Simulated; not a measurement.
Entries from a set of simulations; values are calculated unless marked as measured.

```xyz
2
Lattice="0.000 2.717 2.717 2.717 0.000 2.717 2.717 2.717 0.000" Properties=species:S:1:pos:R:3 pbc="T T T" subject="Quasi-harmonic thermodynamics of AlP (F-43m)" method="DFT LDA, scalar-relativistic, plane waves, PAW" program="unnamed code" settings_of_one_run="cutoff 487.2 eV, 12×12×12 k-mesh, fixed occupations, highest temperature 800 K, menu sort converge, 4×4×4 q-mesh" cost="7 runs, 12 min in all on 4 threads of Intel Xeon Platinum 8488C (Sapphire Rapids), shared host (the runs of this entry)" notes="The database entry behind the starting cell differs from later determinations by our own check (0.1 to 0.3 % short, probably kX units). The program’s warnings: phonon interpolation lacks quadrupole term and thermal expansion settings." settings_of_these_figures="LDA, 487.2 eV, k 12×12×12, q 4×4×4" volume_expansion_coefficient_at_298_k="8.990 1e-6/K" c_p_at_298_k="20.57 J/mol-atom/K" entropy_at_298_k="21.10 J/mol-atom/K" isothermal_bulk_modulus_at_298_k="86.83 GPa" grueneisen_parameter_at_298_k="0.4614" volume_at_298_k="20.17 Å³/atom" principal_linear_expansion_coefficients_at_298_k="2.997, 2.997, 2.997 1e-6/K"
Al    0.000    0.000    0.000
P     1.358    1.358    1.358
```

[Logs are printed without paths, hosts, clocks, repeated set-up lines and the standing remarks that a program may print on its own settings, such as how far it seeks lower states.]

[Hosts, paths, dates, database ids (printed as entryN), source tags and the programs' standing remarks are cut or masked in the printed files.]

[A step with changed settings may run another functional than the one named; its input shows which.]
